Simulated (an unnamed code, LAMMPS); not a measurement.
**Glassy 67P2O5-20BaO-13Al2O3 (mol %) (86 atoms) in motion**

Aim: follow glassy 67P2O5-20BaO-13Al2O3 (mol %) (86 atoms) for a short time with forces from DFT, then look at structure and electrons in the last frame.

Method: Kohn-Sham DFT, LDA, PAW (set soft_2), plane waves, in the unnamed code.

## 1. The structure

The cell holds 86 atoms: 20 P, 3 Ba, 4 Al and 59 O. Its edges and angles: a = 10.771 Å, b = 10.771 Å, c = 10.771 Å, α = 90.0°, β = 90.0°, γ = 90.0°. 86 atoms (20 P, 3 Ba, 4 Al, 59 O) placed at random at 2.81 g/cm³, melted at 4000 K for 10 ps at fixed volume with the Morse and Coulomb pair potential with partial charges (Pedone, Malavasi, Menziani, Cormack and Segre, J. Phys. Chem. B 110, 11780 (2006)). Quenched from 4000 K to 300 K at 20 K/ps and fixed volume, held 10 ps at zero pressure, then minimised at fixed cell.

Before any run, some limits are plain. The quench rate of 20 K/ps is orders of magnitude faster than experiment, which tends to freeze in extra defects. The starting topology of bonds comes from the classical model. Sampling is at Γ alone, for a cell whose shortest periodic width is 11 Å. Spin–orbit coupling is left out, which matters for the levels of the heavy elements.

## 2. Making the structure

A classical potential makes the cell.

This step: classical MD, Morse and Coulomb pair potential with partial charges (Pedone, Malavasi, Menziani, Cormack and Segre, J. Phys. Chem. B 110, 11780 (2006)) (LAMMPS 22 Jul 2025 - Update 4).

The input, in.lmp:

```
# melt-quench of P20Ba3Al4O59
units metal
atom_style charge
boundary p p p
region box block 0 10.7113 0 10.7113 0 10.7113
create_box 4 box
mass 1 30.9738   # P
mass 2 137.3270   # Ba
mass 3 26.9815   # Al
mass 4 15.9990   # O
create_atoms 1 random 20 781905 NULL overlap 1.5 maxtry 2000
create_atoms 2 random 3 781912 NULL overlap 1.5 maxtry 2000
create_atoms 3 random 4 781919 NULL overlap 1.5 maxtry 2000
create_atoms 4 random 59 781926 NULL overlap 1.5 maxtry 2000
pair_style hybrid/overlay pedone 5.5 coul/long 8.0
pair_coeff * * coul/long
pair_coeff 1 4 pedone 0.831326 2.585833 1.800790 1   # P-O
pair_coeff 2 4 pedone 0.065011 1.547596 3.393410 5   # Ba-O
pair_coeff 3 4 pedone 0.361581 1.900442 2.164818 0.9   # Al-O
pair_coeff 4 4 pedone 0.042395 1.379316 3.618701 22   # O-O
set type 1 charge 3
set type 2 charge 1.2
set type 3 charge 1.8
set type 4 charge -1.2
kspace_style pppm 1.0e-4
neigh_modify delay 0 every 1 check yes
thermo_style custom step time temp pe press density
thermo_modify norm yes
timestep 0.002
thermo 100
min_style cg
minimize 1e-4 1e-4 200 2000
reset_timestep 0
velocity all create 4000 781906 mom yes dist gaussian
# [... 14 lines left out ...]
thermo 1666
fix md all npt temp 300 300 0.2 iso 0 0 2
run 5000 post no
unfix md
thermo 100
min_style cg
minimize 0 1e-3 2000 20000
write_dump all custom glass.dump id type xs ys zs modify sort id
```

Command:

```
> lmp -in in.lmp -log none -nocite
```

What it wrote:

```text
LAMMPS (22 Jul 2025 - Update 4)
Created orthogonal box = (0 0 0) to (10.7113 10.7113 10.7113)
Created 20 atoms
Created 3 atoms
Created 4 atoms
Created 59 atoms
PPPM initialization ...
  G vector (1/distance) = 0.38386626
  grid = 12 12 12
  estimated relative force accuracy = 6.9267614e-05
   Step          Time           Temp          PotEng         Press         Density
         0   0              0             -6.8393497      391996.61      2.815006
        87   0.174          0             -20.489114      24015.264      2.815006
87 steps with 86 atoms
Minimization stats:
  Stopping criterion = energy tolerance
[... 37 lines left out ...]
    103292   206.584        302.80796     -20.659368      664.74333      2.769649
    103500   207            262.61257     -20.651229     -3769.2528      2.7681404
5000 steps with 86 atoms
   Step          Time           Temp          PotEng         Press         Density
    103500   207            262.61257     -20.651228     -3768.9899      2.7681404
    103527   207.054        262.61257     -20.691965     -995.86951      2.7681404
27 steps with 86 atoms
Minimization stats:
  Stopping criterion = linesearch alpha is zero
  Energy initial, next-to-last, final =
     -20.6512284716101  -20.6919647980002  -20.6919647980002
  Force two-norm initial, final = 17.454296 0.4955077
  Iterations, force evaluations = 27 87
```

## 3. Dynamics at 400 K

A Nosé–Hoover thermostat steers the temperature while disturbing the dynamics little. The time step is 1.0 fs.

The input, input.yaml:

```yaml
crystal:
  lattice:
    - [10.77141, 0.0, 0.0]
    - [0.0, 10.77141, 0.0]
    - [0.0, 0.0, 10.77141]
  atoms:
    - { symbol: P, position: [0.07407, 0.69339, 0.23456] }
    - { symbol: P, position: [0.81905, 0.10532, 0.76899] }
    - { symbol: P, position: [0.21983, 0.94507, 0.4411] }
    - { symbol: P, position: [0.12817, 0.23153, 0.04379] }
    - { symbol: P, position: [0.20863, 0.005, 0.88252] }
    - { symbol: P, position: [0.03705, 0.3251, 0.44305] }
    - { symbol: P, position: [0.62757, 0.00762, 0.15503] }
    - { symbol: P, position: [0.51261, 0.72726, 0.9379] }
    - { symbol: P, position: [0.79791, 0.78153, 0.56813] }
    - { symbol: P, position: [0.47659, 0.54721, 0.46054] }
    - { symbol: P, position: [0.53003, 0.52754, 0.7349] }
    - { symbol: P, position: [0.43902, 0.09305, 0.54629] }
    - { symbol: P, position: [0.86146, 0.94881, 0.99703] }
    - { symbol: P, position: [0.83992, 0.35973, 0.64904] }
    - { symbol: P, position: [0.19062, 0.56911, 0.46543] }
    - { symbol: P, position: [0.61402, 0.29395, 0.14764] }
    - { symbol: P, position: [0.78292, 0.01617, 0.39537] }
    - { symbol: P, position: [0.34962, 0.40189, 0.10714] }
    - { symbol: P, position: [0.39472, 0.27537, 0.76512] }
    - { symbol: P, position: [0.24497, 0.76617, 0.02285] }
    - { symbol: Ba, position: [0.84101, 0.55982, 0.94599] }
    - { symbol: Ba, position: [0.12778, 0.49732, 0.80406] }
    - { symbol: Ba, position: [0.77398, 0.55274, 0.27474] }
    - { symbol: Al, position: [0.59078, 0.91945, 0.72781] }
    - { symbol: Al, position: [0.02314, 0.92345, 0.66451] }
    - { symbol: Al, position: [0.03555, 0.03019, 0.23702] }
    - { symbol: Al, position: [0.63098, 0.28312, 0.44333] }
    - { symbol: O, position: [0.25666, 0.28826, 0.77158] }
    - { symbol: O, position: [0.11718, 0.93934, 0.53817] }
    - { symbol: O, position: [0.74474, 0.12864, 0.46854] }
    - { symbol: O, position: [0.61338, 0.68113, 0.02023] }
    - { symbol: O, position: [0.31931, 0.0391, 0.49151] }
    - { symbol: O, position: [0.28457, 0.8218, 0.43439] }
    - { symbol: O, position: [0.54406, 0.84531, 0.86558] }
    - { symbol: O, position: [0.23087, 0.90409, 0.98345] }
    - { symbol: O, position: [0.12857, 0.63057, 0.35201] }
    - { symbol: O, position: [0.51175, 0.57616, 0.6004] }
    - { symbol: O, position: [0.16899, 0.12195, 0.95635] }
    - { symbol: O, position: [0.91871, 0.805, 0.63626] }
    - { symbol: O, position: [0.61675, 0.15005, 0.13083] }
    - { symbol: O, position: [0.47787, 0.34121, 0.13877] }
    - { symbol: O, position: [0.69691, 0.36567, 0.06433] }
    - { symbol: O, position: [0.5105, 0.15984, 0.44552] }
    - { symbol: O, position: [0.32006, 0.01852, 0.80257] }
    - { symbol: O, position: [0.30637, 0.47834, 0.21385] }
    - { symbol: O, position: [0.13098, 0.43526, 0.46512] }
    - { symbol: O, position: [0.33316, 0.5542, 0.46177] }
    - { symbol: O, position: [0.1682, 0.97797, 0.31359] }
    - { symbol: O, position: [0.78625, 0.89658, 0.47468] }
    - { symbol: O, position: [0.51434, 0.41158, 0.45016] }
    - { symbol: O, position: [0.0746, 0.16866, 0.1563] }
    - { symbol: O, position: [0.50935, 0.94306, 0.13724] }
    - { symbol: O, position: [0.04341, 0.31822, 0.97718] }
    - { symbol: O, position: [0.51027, 0.98576, 0.60311] }
    - { symbol: O, position: [0.68616, 0.99686, 0.28741] }
    - { symbol: O, position: [0.35874, 0.47437, 0.98908] }
    - { symbol: O, position: [0.44555, 0.41045, 0.73566] }
    - { symbol: O, position: [0.49572, 0.63178, 0.82691] }
    - { symbol: O, position: [0.72904, 0.35879, 0.56141] }
    - { symbol: O, position: [0.10216, 0.95912, 0.80256] }
    - { symbol: O, position: [0.85924, 0.05981, 0.9011] }
    - { symbol: O, position: [0.9513, 0.32154, 0.5607] }
    - { symbol: O, position: [0.95304, 0.36573, 0.34026] }
    - { symbol: O, position: [0.42501, 0.19571, 0.64754] }
    - { symbol: O, position: [0.9888, 0.7941, 0.27856] }
    - { symbol: O, position: [0.10777, 0.20775, 0.43268] }
    - { symbol: O, position: [0.86197, 0.82929, 0.92947] }
    - { symbol: O, position: [0.65869, 0.30786, 0.28159] }
    - { symbol: O, position: [0.90315, 0.04134, 0.32859] }
    - { symbol: O, position: [0.54276, 0.62293, 0.36726] }
    - { symbol: O, position: [0.24925, 0.29998, 0.08299] }
    - { symbol: O, position: [0.3843, 0.74015, 0.00209] }
    - { symbol: O, position: [0.79647, 0.66175, 0.49982] }
    - { symbol: O, position: [0.7375, 0.96616, 0.07066] }
    - { symbol: O, position: [0.65687, 0.4863, 0.76726] }
    - { symbol: O, position: [0.8975, 0.46583, 0.7166] }
    - { symbol: O, position: [0.18189, 0.74218, 0.14908] }
    - { symbol: O, position: [0.46227, 0.23437, 0.87847] }
    - { symbol: O, position: [0.68977, 0.80385, 0.65702] }
    - { symbol: O, position: [0.17272, 0.6942, 0.92919] }
    - { symbol: O, position: [0.96756, 0.96625, 0.08606] }
    - { symbol: O, position: [0.82074, 0.24487, 0.73894] }
    - { symbol: O, position: [0.99913, 0.60518, 0.15645] }
    - { symbol: O, position: [0.69196, 0.0471, 0.75751] }
    - { symbol: O, position: [0.1588, 0.62217, 0.58902] }
    - { symbol: O, position: [0.90844, 0.04531, 0.67938] }
kpoints:
  mp_grid: { grid: [1, 1, 1] }
hamiltonian:
  xc: lda
scf:
  occupations: { method: fixed }
output:
  forces: true
md:
  timestep: 1.0
  n_steps: 249
  ensemble: nvt_nose_hoover
  temperature: 400
  initial_velocities: maxwell_boltzmann
  seed: 1281
```

Command:

```
> dft run input.yaml --threads 4 --pin off --max-ram 8192MiB --backend cpu --events-out ev --progress --plain --runs-dir out
```

What it wrote:

```text
Warning: md: disabling space-group detection — thermal motion breaks the input geometry's symmetry, so no spatial operation reduces the k-mesh or symmetrises the density; time reversal is kept, so that k and −k are solved as one point where they differ and the mesh holds both, and exact exchange and, on two spinor components, a DFT+U term hold to it where the run has them: [...]
Engine: dft, aarch64-unknown-linux-gnu
Pseudopotentials: kind: paw
Pseudopotential: P, paw, valence charge 5, recommended cutoff 420 eV (normal), P.paw
Pseudopotential: Ba, paw, valence charge 10, recommended cutoff 420 eV (normal), Ba.paw
Pseudopotential: Al, paw, valence charge 3, recommended cutoff 420 eV (normal), Al.paw
Pseudopotential: O, paw, valence charge 6, recommended cutoff 420 eV (normal), O.paw
[... 3 lines on functional and potentials left out ...]
Crystal: 86 atoms, lattice volume = 1249.734 Å³
Basis set: ecut = 420 eV, 24303 PW (Γ)
Bands: 334, of which v1, the nominal top of the filled ones, is band 248 counted from 1 (247 counted from 0)
Symmetry: 1 space group operations
k-points: 1
[... 13 lines on functional and potentials left out ...]
Initial density: superposition of atomic densities (neutral atoms: chi_scale 0, normalization atom), corrected by the library's trained network
Initial wavefunctions: pseudopotential atomic-orbital guess
Functional: x = slater, c = lda
SCF iter   1: F=—  HF=-66713.096803 eV  |F-HF|=—  |Δ(HF+E_count)|=         —  Δρ=1.19e-2  dr2=1.64e0  ethr=1.77e-3  ⟨swp⟩=8.0  Hψ=1224  notcnv=0  defer=84
preconditioner: auto → Resta (q_TF=auto, 2.339 Å⁻¹)  ε∞=3.1  [insulator: Δε(μ)=2.904 eV  Ē_g=16.041 eV  n_scr=256 (ndim 8)  ℏωp=23.3 eV  f_vac=0.186  ε∞_Penn≈3.1]
SCF iter   2: F=—  HF=-66712.637823 eV  |F-HF|=—  |Δ(HF+E_count)|=   4.59e-1  Δρ=3.60e-3  dr2=1.21e-1  ethr=3.30e-4  ⟨swp⟩=3.0  Hψ=532  notcnv=0  defer=84
SCF iter   3: F=—  HF=-66712.608953 eV  |F-HF|=—  |Δ(HF+E_count)|=   2.89e-2  Δρ=1.74e-3  dr2=4.54e-2  ethr=2.44e-5  ⟨swp⟩=4.0  Hψ=411  notcnv=0  defer=73
automatic band count: iteration 3 solves 323 bands in place of 334: the levels show a gap, and the empty bands left out lie too high to hold charge; the band table lists the bands solved (type scf.n_extra_bands for more)
SCF iter   4: F=—  HF=-66712.596972 eV  |F-HF|=—  |Δ(HF+E_count)|=   1.20e-2  Δρ=9.81e-4  dr2=1.07e-2  ethr=9.16e-6  ⟨swp⟩=4.0  Hψ=469  notcnv=0  defer=73
SCF iter   5: F=—  HF=-66712.594639 eV  |F-HF|=—  |Δ(HF+E_count)|=   2.33e-3  Δρ=2.53e-4  dr2=8.88e-4  ethr=2.15e-6  ⟨swp⟩=3.0  Hψ=538  notcnv=0  defer=73
SCF iter   6: F=—  HF=-66712.594717 eV  |F-HF|=—  |Δ(HF+E_count)|=   7.82e-5  Δρ=1.25e-4  dr2=1.70e-4  ethr=1.79e-7  ⟨swp⟩=3.0  Hψ=465  notcnv=0  defer=73
SCF iter   7: F=—  HF=-66712.594709 eV  |F-HF|=—  |Δ(HF+E_count)|=   8.05e-6  Δρ=5.13e-5  dr2=2.82e-5  ethr=3.43e-8  ⟨swp⟩=3.0  Hψ=478  notcnv=0  defer=73
SCF iter   8: F=—  HF=-66712.596320 eV  |F-HF|=—  |Δ(HF+E_count)|=   1.61e-3  Δρ=1.36e-5  dr2=2.79e-6  ethr=5.68e-9  ⟨swp⟩=3.0  Hψ=481  notcnv=0  defer=73
SCF iter   9: F=—  HF=-66712.596322 eV  |F-HF|=—  |Δ(HF+E_count)|=   2.25e-6  Δρ=1.05e-5  dr2=1.20e-6  ethr=5.63e-10  ⟨swp⟩=3.0  Hψ=486  notcnv=0  defer=73
SCF iter  10: F=—  HF=-66712.596322 eV  |F-HF|=—  |Δ(HF+E_count)|=   3.77e-8  Δρ=2.54e-6  dr2=9.93e-8  ethr=2.43e-10  ⟨swp⟩=3.0  Hψ=479  notcnv=0  defer=73
SCF iter  11: F=-66712.596322 eV  HF=-66712.596322 eV  |F-HF|=1.44e-9  |Δ(HF+E_count)|=   7.89e-8  Δρ=1.21e-6  dr2=1.79e-8  ethr=1.73e-11  ⟨swp⟩=5.0  Hψ=952  notcnv=0
SCF 1 converged in 11 iterations: F = -66712.596322 eV  dr2 = 1.79e-8
  greatest PAW one-centre occupation: 0.955 electrons in one spin orbital (limit 2), on the Ba atom at site 21 (counted from 0), in its partial waves of l = 0
md step     0: t =     0.00 fs  T =   400.0 K  F+E_penalty+E_count = -66712.59632237 eV  E_kin = 4.394840 eV  conserved = -66708.20148241 eV  (11 SCF iters)
[... from here on, the SCF cycles and remarks between the steps are left out ...]
md step     1: t =     1.00 fs  T =   401.0 K  F+E_penalty+E_count = -66712.60775569 eV  E_kin = 4.405836 eV  conserved = -66708.20191908 eV  (9 SCF iters)
md step     2: t =     2.00 fs  T =   402.0 K  F+E_penalty+E_count = -66712.61927472 eV  E_kin = 4.417336 eV  conserved = -66708.20193585 eV  (9 SCF iters)
md step     3: t =     3.00 fs  T =   403.1 K  F+E_penalty+E_count = -66712.63076616 eV  E_kin = 4.429230 eV  conserved = -66708.20152623 eV  (9 SCF iters)
md step     4: t =     4.00 fs  T =   404.8 K  F+E_penalty+E_count = -66712.64883715 eV  E_kin = 4.448030 eV  conserved = -66708.20078287 eV  (9 SCF iters)
md step     5: t =     5.00 fs  T =   408.2 K  F+E_penalty+E_count = -66712.68532342 eV  E_kin = 4.485381 eV  conserved = -66708.19989277 eV  (4 SCF iters)
md step     6: t =     6.00 fs  T =   414.6 K  F+E_penalty+E_count = -66712.75433325 eV  E_kin = 4.555134 eV  conserved = -66708.19910411 eV  (4 SCF iters)
md step     7: t =     7.00 fs  T =   425.0 K  F+E_penalty+E_count = -66712.86829551 eV  E_kin = 4.669442 eV  conserved = -66708.19867770 eV  (4 SCF iters)
md step     8: t =     8.00 fs  T =   440.0 K  F+E_penalty+E_count = -66713.03387333 eV  E_kin = 4.834737 eV  conserved = -66708.19881549 eV  (3 SCF iters)
md step     9: t =     9.00 fs  T =   459.5 K  F+E_penalty+E_count = -66713.24885471 eV  E_kin = 5.048698 eV  conserved = -66708.19958449 eV  (3 SCF iters)
md step    10: t =    10.00 fs  T =   482.3 K  F+E_penalty+E_count = -66713.50104316 eV  E_kin = 5.299158 eV  conserved = -66708.20089356 eV  (9 SCF iters)
md step    11: t =    11.00 fs  T =   506.5 K  F+E_penalty+E_count = -66713.76961755 eV  E_kin = 5.565443 eV  conserved = -66708.20251855 eV  (4 SCF iters)
md step    12: t =    12.00 fs  T =   529.9 K  F+E_penalty+E_count = -66714.02855464 eV  E_kin = 5.821717 eV  conserved = -66708.20418083 eV  (4 SCF iters)
md step    13: t =    13.00 fs  T =   549.9 K  F+E_penalty+E_count = -66714.25097318 eV  E_kin = 6.041260 eV  conserved = -66708.20562819 eV  (4 SCF iters)
md step    14: t =    14.00 fs  T =   564.3 K  F+E_penalty+E_count = -66714.41313794 eV  E_kin = 6.200441 eV  conserved = -66708.20667988 eV  (3 SCF iters)
md step    15: t =    15.00 fs  T =   571.7 K  F+E_penalty+E_count = -66714.49735718 eV  E_kin = 6.281618 eV  conserved = -66708.20723949 eV  (3 SCF iters)
md step    16: t =    16.00 fs  T =   571.1 K  F+E_penalty+E_count = -66714.49371362 eV  E_kin = 6.274918 eV  conserved = -66708.20725923 eV  (4 SCF iters)
md step    17: t =    17.00 fs  T =   562.4 K  F+E_penalty+E_count = -66714.40091105 eV  E_kin = 6.179102 eV  conserved = -66708.20672795 eV  (3 SCF iters)
md step    18: t =    18.00 fs  T =   546.2 K  F+E_penalty+E_count = -66714.22641916 eV  E_kin = 6.001684 eV  conserved = -66708.20568884 eV  (4 SCF iters)
md step    19: t =    19.00 fs  T =   524.1 K  F+E_penalty+E_count = -66713.98578434 eV  E_kin = 5.758221 eV  conserved = -66708.20425472 eV  (4 SCF iters)
md step    20: t =    20.00 fs  T =   497.9 K  F+E_penalty+E_count = -66713.70083684 eV  E_kin = 5.470494 eV  conserved = -66708.20261027 eV  (9 SCF iters)
md step    21: t =    21.00 fs  T =   470.0 K  F+E_penalty+E_count = -66713.39675360 eV  E_kin = 5.163574 eV  conserved = -66708.20098910 eV  (4 SCF iters)
md step    22: t =    22.00 fs  T =   442.5 K  F+E_penalty+E_count = -66713.09842305 eV  E_kin = 4.862229 eV  conserved = -66708.19961655 eV  (4 SCF iters)
md step    23: t =    23.00 fs  T =   417.5 K  F+E_penalty+E_count = -66712.82699072 eV  E_kin = 4.587531 eV  conserved = -66708.19863771 eV  (4 SCF iters)
[...]
md step   242: t =   242.00 fs  T =   431.6 K  F+E_penalty+E_count = -66716.30986029 eV  E_kin = 4.741573 eV  conserved = -66708.20753682 eV  (4 SCF iters)
md step   243: t =   243.00 fs  T =   427.0 K  F+E_penalty+E_count = -66716.27222630 eV  E_kin = 4.691862 eV  conserved = -66708.20752768 eV  (4 SCF iters)
md step   244: t =   244.00 fs  T =   422.4 K  F+E_penalty+E_count = -66716.23325121 eV  E_kin = 4.640959 eV  conserved = -66708.20752499 eV  (4 SCF iters)
md step   245: t =   245.00 fs  T =   417.7 K  F+E_penalty+E_count = -66716.19376311 eV  E_kin = 4.589781 eV  conserved = -66708.20744994 eV  (4 SCF iters)
md step   246: t =   246.00 fs  T =   413.2 K  F+E_penalty+E_count = -66716.15574133 eV  E_kin = 4.540369 eV  conserved = -66708.20724818 eV  (4 SCF iters)
md step   247: t =   247.00 fs  T =   409.3 K  F+E_penalty+E_count = -66716.12306675 eV  E_kin = 4.496600 eV  conserved = -66708.20692466 eV  (4 SCF iters)
md step   248: t =   248.00 fs  T =   406.3 K  F+E_penalty+E_count = -66716.10135942 eV  E_kin = 4.464003 eV  conserved = -66708.20655378 eV  (4 SCF iters)
md step   249: t =   249.00 fs  T =   404.9 K  F+E_penalty+E_count = -66716.09687367 eV  E_kin = 4.448698 eV  conserved = -66708.20624064 eV  (8 SCF iters)
SCF converged after 8 iterations
Free energy (F): -66716.096874 eV
Harris-Foulkes:  -66716.096874 eV  (|F-HF|=1.07e-8)
Internal energy: -66716.096874 eV  (E = F + TS)
E sigma→0 (E₀):  -66716.096874 eV
Fermi energy:    3.263690 eV
--- Per-component energies (eV) ---
  E_band       = -2868.828262
  E_kinetic    = 12621.216881
  E_local      = -37725.805863  (includes V_loc(G=0)·N_el)
  E_nonlocal   = 3817.584483
  E_hartree    = 14114.692303
  E_xc         = -6193.590976
  E_vxc        = -7289.395696  (∫ρ·V_xc dr)
  E_paw        = -36472.017796  (= ΣΔE_a)
  E_vpaw       = -2521.966057  (= ΣTr[D̂ρ^β])
  E_aug_tail   = 0.151546  (compensation charges beyond the density's cutoff)
  E_ewald      = -16887.463262
  E_core_change = 9.135810  (= ΣΔE_core)
  E_smearing   = -0.000000  (= −TS)
  E_closure    = 0.000000  (closes the sum)
  Σ components = -66716.096874   (vs F -66716.096874, Δ=0.00e0)
--- Forces (eV/Å), atoms counted from 1 ---
  atom   1  P      0.16037551    -2.34000848     1.77488056
  atom   2  P     -0.08844061    -1.42513229     2.44048285
  atom   3  P      1.01879241    -0.61923241    -2.34819025
  atom   4  P     -2.80530022    -0.05228448    -0.95133285
  atom   5  P      0.14267987     0.25026576    -0.13113051
  atom   6  P      2.81972948     0.27832614    -2.06653610
  atom   7  P      0.96864101     0.32819881    -1.09516760
  atom   8  P      0.44686509     1.55239841    -1.96070145
  atom   9  P      0.50040453     0.33921434     0.29279060
  atom  10  P     -2.50695141     0.38665333    -0.55258454
  atom  11  P     -2.28500659     1.22334188     0.10273902
  atom  12  P     -0.90421891    -0.48852610     1.20083335
  atom  13  P     -1.20375052    -0.53329620    -0.67309498
  atom  14  P     -2.58949196    -3.11647535    -2.19675524
[...]
atom  85  O     -0.06866718     0.09549669     0.06786519
  atom  86  O      0.68191965     0.83779827    -0.91888522
  max |Σ_I F_I| component: 4.10e-4 eV/Å
--- MD trajectory: 249 steps, t = 0.0 → 249.0 fs ---
  final state: T = 404.9 K   F+E_penalty+E_count = -66716.09687367 eV   E_kin = 4.448698 eV
  conserved energy: peak-to-peak 1.072e-2 eV (1.246e-4 eV/atom) over 249.0 fs
```

Wall time 20 min (4 threads of Arm Neoverse V2, shared host); peak memory 1.3 GiB; 77 min of CPU time.

The program notes that it switched symmetry off.

[end of part 1 of 3]

[Logs are printed without paths, hosts, clocks, repeated set-up lines and the standing remarks that a program may print on its own settings, such as how far it seeks lower states.]

[Hosts, paths, dates, database ids (printed as entryN), source tags and the programs' standing remarks are cut or masked in the printed files.]
